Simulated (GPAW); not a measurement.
Consider GaAs (F-43m).

```
As Ga
1.0
     0.00000    2.82685    2.82685
     2.82685    0.00000    2.82685
     2.82685    2.82685    0.00000
As Ga
1 1
Cartesian
  4.2403 4.2403 4.2403
  0.0000 0.0000 0.0000
```

Absorber: atom 1, with 4 Ga at 2.45 Å (tetrahedral, site symmetry -43m). Method: GPAW, LDA, full core hole (charged cell), 8-atom cell with 5.7 Å between holes, 4×4×4 k points, dipole transitions, Gaussian full width 2.14 eV up to 4 eV, rising linearly to 3.5 eV at 25 eV.

**Question.** What does the As K edge look like?

Main maxima up to 29 eV above the zero (height): 4.8 eV (1.53), 7.8 eV (1.34), 13.4 eV (0.85), 18.8 eV (0.90), 21.8 eV (0.90) and 26.0 eV (1.04). A K edge sees empty p states on the absorber. 

The As K spectrum (energy from the lowest empty level; intensity scaled to a mean of 1 over the first 20 eV):

| E (eV) | intensity |
| --- | --- |
| -2.00 | 0.00 |
| -1.25 | 0.01 |
| -0.50 | 0.05 |
| 0.25 | 0.22 |
| 1.00 | 0.61 |
| 1.75 | 1.06 |
| 2.50 | 1.25 |
| 3.25 | 1.25 |
| 4.00 | 1.37 |
| 4.75 | 1.52 |
| 5.50 | 1.45 |
| 6.25 | 1.27 |
| 7.00 | 1.26 |
| 7.75 | 1.34 |
| 8.50 | 1.28 |
| 9.25 | 1.13 |
| 10.00 | 1.01 |
| 10.75 | 0.90 |
| 11.50 | 0.81 |
| 12.25 | 0.80 |
| 13.00 | 0.83 |
| 13.75 | 0.84 |
| 14.50 | 0.79 |
| 15.25 | 0.73 |
| 16.00 | 0.71 |
| 16.75 | 0.76 |
| 17.50 | 0.83 |
| 18.25 | 0.89 |
| 19.00 | 0.89 |
| 19.75 | 0.88 |
| 20.50 | 0.87 |
| 21.25 | 0.89 |
| 22.00 | 0.90 |
| 22.75 | 0.88 |
| 23.50 | 0.87 |
| 24.25 | 0.90 |
| 25.00 | 0.98 |
| 25.75 | 1.04 |
| 26.50 | 1.02 |
| 27.25 | 0.92 |
| 28.00 | 0.77 |
| 28.75 | 0.62 |
| 29.50 | 0.51 |

The script folds with a Gaussian, whereas the core hole's own line is a Lorentzian, so the onset is too steep and the first peak too high. The holes are only 5.7 Å apart, so the shape is probably not converged with cell size; no larger cell was run here. Lifetime broadening is put in by hand, and intensities beyond about 20 eV depend on it and on the partial waves. The structure is a published determination, not relaxed.

What the underlying runs cost (GPAW, LDA, GaAs, cutoff 430 eV), all on 4 MPI ranks of Arm Neoverse V1, shared host:

| run | atoms | k-mesh | spectrum's k-mesh | empty bands | core hole | wall time |
| --- | --- | --- | --- | --- | --- | --- |
| SCF | 2 | 8×8×8 | – | – | – | 4.2 s |
| core-level spectrum | 8 | 3×3×3 | 4×4×4 | 110 | FCH | 36 s |

[Banner, clock and machine lines of the logs are left out without a mark of their own.]

[Logs are printed without paths, hosts, clocks, repeated set-up lines and the standing remarks that a program may print on its own settings, such as how far it seeks lower states.]

[Hosts, paths, dates, database ids (printed as entryN), source tags and the programs' standing remarks are cut or masked in the printed files.]

[Lists of maxima count a maximum above −3 eV only where it reaches 4 % of the highest in the window and stands out from its surroundings by 2 % of it (1.5 % where it reaches 55 %); shoulders and weaker maxima are passed over, and of the rest the first, up to two pre-edge ones and the few strongest are named.]
